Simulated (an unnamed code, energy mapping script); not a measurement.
**Sr2NiWO6: energy mapping under LDA+U (4.8 eV)**

Aim: the exchange couplings of Sr2NiWO6 from the energies of a few collinear orders, and the ordering temperature that they give.

Calculated with the unnamed code; LDA with U = 4.8 eV on Ni d, ortho-atomic projectors, rVV10 dispersion, cold occupations; plane waves, U on orthogonalised atomic orbitals unless named otherwise, collinear spin, no spin–orbit coupling.

### Step 1. The structure

It takes space group I4/m (No. 87, tetragonal). The conventional cell has a = 5.557 Å, b = 5.557 Å, c = 7.913 Å, α = 90.00°, β = 90.00°, γ = 90.00°. Nearest to Sr lie 12 O at 2.62 to 2.97 Å. Nearest to Ni lie 6 O at 2.02 to 2.04 Å. W has 6 O at 1.92 to 1.94 Å nearest. Nearest to O lie 1 W at 1.92 Å and 1 Ni at 2.04 Å and 4 Sr at 2.62 to 2.97 Å. Nearest to O lie 1 W at 1.94 Å and 1 Ni at 2.02 Å and 4 Sr at 2.78 Å. Farther neighbours and most contacts between anions are not listed.

Coordinates:

```cif
data_structure
_symmetry_space_group_name_H-M 'P 1'
_symmetry_Int_Tables_number 1
_cell_length_a 5.5763
_cell_length_b 5.5763
_cell_length_c 5.5763
_cell_angle_alpha 120.228
_cell_angle_beta 120.228
_cell_angle_gamma 89.606
_cell_volume 122.18
loop_
_atom_site_label
_atom_site_type_symbol
_atom_site_fract_x
_atom_site_fract_y
_atom_site_fract_z
_atom_site_occupancy
Sr1 Sr 0.75000 0.25000 0.50000 1
Sr2 Sr 0.25000 0.75000 0.50000 1
Ni3 Ni 0.00000 0.00000 0.00000 1
W4 W 0.50000 0.50000 0.00000 1
O5 O 0.22700 0.28900 0.51600 1
O6 O 0.28900 0.77300 0.06200 1
O7 O 0.77300 0.71100 0.48400 1
O8 O 0.71100 0.22700 0.93800 1
O9 O 0.25500 0.25500 0.00000 1
O10 O 0.74500 0.74500 0.00000 1
```

A Hubbard U penalises fractional filling of the shell. It raises the cost of virtual hops to the neighbours, so couplings that rest on such hops usually weaken. Settings are also changed on purpose: rVV10 dispersion, cold occupations.

### Step 2. A run to fix the orbital filling

A corrected shell can settle in several orbital fillings. One parallel run, with an occupation width a fifth wider than the orders use, therefore is to supply the occupation matrices.

File input.yaml:

```yaml
crystal:
  lattice:
    - [-2.77855, 2.77855, 3.95655]
    - [2.77855, -2.77855, 3.95655]
    - [2.77855, 2.77855, -3.95655]
  atoms:
    - { symbol: Sr, position: [0.75, 0.25, 0.5] }
    - { symbol: Sr, position: [0.25, 0.75, 0.5] }
    - { symbol: Ni, position: [0.0, 0.0, 0.0], spin: 2.0 }
    - { symbol: W, position: [0.5, 0.5, 0.0] }
    - { symbol: O, position: [0.227, 0.289, 0.516] }
    - { symbol: O, position: [0.289, 0.773, 0.062] }
    - { symbol: O, position: [0.773, 0.711, 0.484] }
    - { symbol: O, position: [0.711, 0.227, 0.938] }
    - { symbol: O, position: [0.255, 0.255, 0.0] }
    - { symbol: O, position: [0.745, 0.745, 0.0] }
magnetization:
  spin_polarized: true
kpoints:
  mp_grid: { grid: [7, 7, 7] }
hamiltonian:
  xc: lda
  hubbard:
    sites: [{ species: Ni, l: d, u_eff: 4.8 }]
    projectors: ortho-atomic
  dispersion: rvv10
scf:
  occupations: { method: cold, width: 0.06 }
output:
  eigenvalues: true
```

Run with:

```bash
$ dft run input.yaml --threads 8 --pin off --max-ram 14336MiB --backend cpu --events-out ev --progress --plain --runs-dir out
```

The program printed:

```text
Error: inconsistent input (hamiltonian.dispersion, hamiltonian.xc): `dispersion: rvv10` has no canonical (b, C) pairing for the chosen semilocal exchange/correlation — only rPW86-x + PBE96-c (the original rVV10) and r²SCAN are tabulated
```

Run time: 0.04 s. Hardware: 8 threads of AMD EPYC 7R43, shared host; peak memory 0.033 GiB.

The program refused the input before any cycle.

The program's message: “Error: inconsistent input (hamiltonian.dispersion, hamiltonian.xc): `dispersion: rvv10` has no canonical (b, C) pairing for the chosen semilocal exchange/correlation — only rPW86-x + PBE96-c (the orig …”

No matrices came of it, so the orders below start without them.

### Step 3. Order 1: parallel, cell A of 20 atoms

The parallel order is the zero of energy for this cell and mesh.

File input.yaml:

```yaml
crystal:
  lattice:
    - [2.77855, -2.77855, -3.95655]
    - [2.77855, -2.77855, 3.95655]
    - [-5.5571, -5.5571, 0.0]
  atoms:
    - { symbol: Sr, position: [0.0, 0.5, 0.25] }
    - { symbol: Sr, position: [0.5, 0.0, 0.75] }
    - { symbol: Sr, position: [0.5, 0.0, 0.25] }
    - { symbol: Sr, position: [0.0, 0.5, 0.75] }
    - { symbol: Ni, position: [0.5, 0.5, 0.5], spin: 2.0 }
    - { symbol: Ni, position: [0.0, 0.0, 0.0], spin: 2.0 }
    - { symbol: W, position: [0.0, 0.0, 0.5] }
    - { symbol: W, position: [0.5, 0.5, 0.0] }
    - { symbol: O, position: [0.531, 0.531, 0.242] }
    - { symbol: O, position: [0.031, 0.031, 0.742] }
    - { symbol: O, position: [0.242, 0.242, 0.469] }
    - { symbol: O, position: [0.742, 0.742, 0.969] }
    - { symbol: O, position: [0.969, 0.969, 0.258] }
    - { symbol: O, position: [0.469, 0.469, 0.758] }
    - { symbol: O, position: [0.258, 0.258, 0.031] }
    - { symbol: O, position: [0.758, 0.758, 0.531] }
    - { symbol: O, position: [0.245, 0.755, 0.5] }
    - { symbol: O, position: [0.745, 0.255, 0.0] }
    - { symbol: O, position: [0.755, 0.245, 0.5] }
    - { symbol: O, position: [0.255, 0.745, 0.0] }
magnetization:
  spin_polarized: true
kpoints:
  mp_grid: { grid: [5, 5, 4] }
hamiltonian:
  xc: lda
  hubbard:
    sites: [{ species: Ni, l: d, u_eff: 4.8 }]
    projectors: ortho-atomic
  dispersion: rvv10
scf:
  occupations: { method: cold, width: 0.05 }
output:
  eigenvalues: true
```

The program printed:

```text
Error: inconsistent input (hamiltonian.dispersion, hamiltonian.xc): `dispersion: rvv10` has no canonical (b, C) pairing for the chosen semilocal exchange/correlation — only rPW86-x + PBE96-c (the original rVV10) and r²SCAN are tabulated
```

Run time: 0.04 s. Hardware: 8 threads; peak memory 0.033 GiB.

The program refused the input before any cycle.

The program's message: “Error: inconsistent input (hamiltonian.dispersion, hamiltonian.xc): `dispersion: rvv10` has no canonical (b, C) pairing for the chosen semilocal exchange/correlation — only rPW86-x + PBE96-c (the orig …”

### Step 4. Order 2: parallel, cell B of 20 atoms

A new cell needs its own zero of energy.

File input.yaml:

```yaml
crystal:
  lattice:
    - [-5.5571, 0.0, 0.0]
    - [-2.77855, 2.77855, 3.95655]
    - [-2.77855, 8.33565, -3.95655]
  atoms:
    - { symbol: Sr, position: [0.625, 0.625, 0.125] }
    - { symbol: Sr, position: [0.125, 0.125, 0.625] }
    - { symbol: Sr, position: [0.375, 0.375, 0.875] }
    - { symbol: Sr, position: [0.875, 0.875, 0.375] }
    - { symbol: Ni, position: [0.0, 0.0, 0.0], spin: 2.0 }
    - { symbol: Ni, position: [0.5, 0.5, 0.5], spin: 2.0 }
    - { symbol: W, position: [0.75, 0.75, 0.75] }
    - { symbol: W, position: [0.25, 0.25, 0.25] }
    - { symbol: O, position: [0.5975, 0.1135, 0.1135] }
    - { symbol: O, position: [0.0975, 0.6135, 0.6135] }
    - { symbol: O, position: [0.5825, 0.6445, 0.6445] }
    - { symbol: O, position: [0.0825, 0.1445, 0.1445] }
    - { symbol: O, position: [0.4025, 0.8865, 0.8865] }
    - { symbol: O, position: [0.9025, 0.3865, 0.3865] }
    - { symbol: O, position: [0.4175, 0.3555, 0.3555] }
    - { symbol: O, position: [0.9175, 0.8555, 0.8555] }
    - { symbol: O, position: [0.8725, 0.3825, 0.8725] }
    - { symbol: O, position: [0.3725, 0.8825, 0.3725] }
    - { symbol: O, position: [0.6275, 0.1175, 0.6275] }
    - { symbol: O, position: [0.1275, 0.6175, 0.1275] }
magnetization:
  spin_polarized: true
kpoints:
  mp_grid: { grid: [6, 6, 3] }
hamiltonian:
  xc: lda
  hubbard:
    sites: [{ species: Ni, l: d, u_eff: 4.8 }]
    projectors: ortho-atomic
  dispersion: rvv10
scf:
  occupations: { method: cold, width: 0.05 }
output:
  eigenvalues: true
```

The program printed:

```text
Error: inconsistent input (hamiltonian.dispersion, hamiltonian.xc): `dispersion: rvv10` has no canonical (b, C) pairing for the chosen semilocal exchange/correlation — only rPW86-x + PBE96-c (the original rVV10) and r²SCAN are tabulated
```

Elapsed: 0.04 s, on 8 threads; peak memory 0.033 GiB.

The input was rejected at the start.

The program's message: “Error: inconsistent input (hamiltonian.dispersion, hamiltonian.xc): `dispersion: rvv10` has no canonical (b, C) pairing for the chosen semilocal exchange/correlation — only rPW86-x + PBE96-c (the orig …”

### Step 5. Mapping onto a Heisenberg model

Each energy difference is a sum of couplings weighted by the pairs that the order reverses. A few near shells are fitted to the differences by least squares. Energies are those extrapolated to zero occupation width, not the free energies F.

No pair of orders in one cell converged with its signs kept, so no coupling can be fitted.

### Step 6. Outcome

```json
{"couplings": "not obtained"}
```

What this shows: The program refused these inputs, so nothing was computed.

[Logs and program files are shortened in this print: banners, set-up blocks, solver, clock and traceback lines can be left out without a mark of their own.]

[Logs are printed without paths, hosts, clocks, repeated set-up lines and the standing remarks that a program may print on its own settings, such as how far it seeks lower states.]

[Hosts, paths, dates, database ids (printed as entryN), source tags and the programs' standing remarks are cut or masked in the printed files.]

[Where a cell is said to come from a database of computed structures, the database is the Materials Project.]
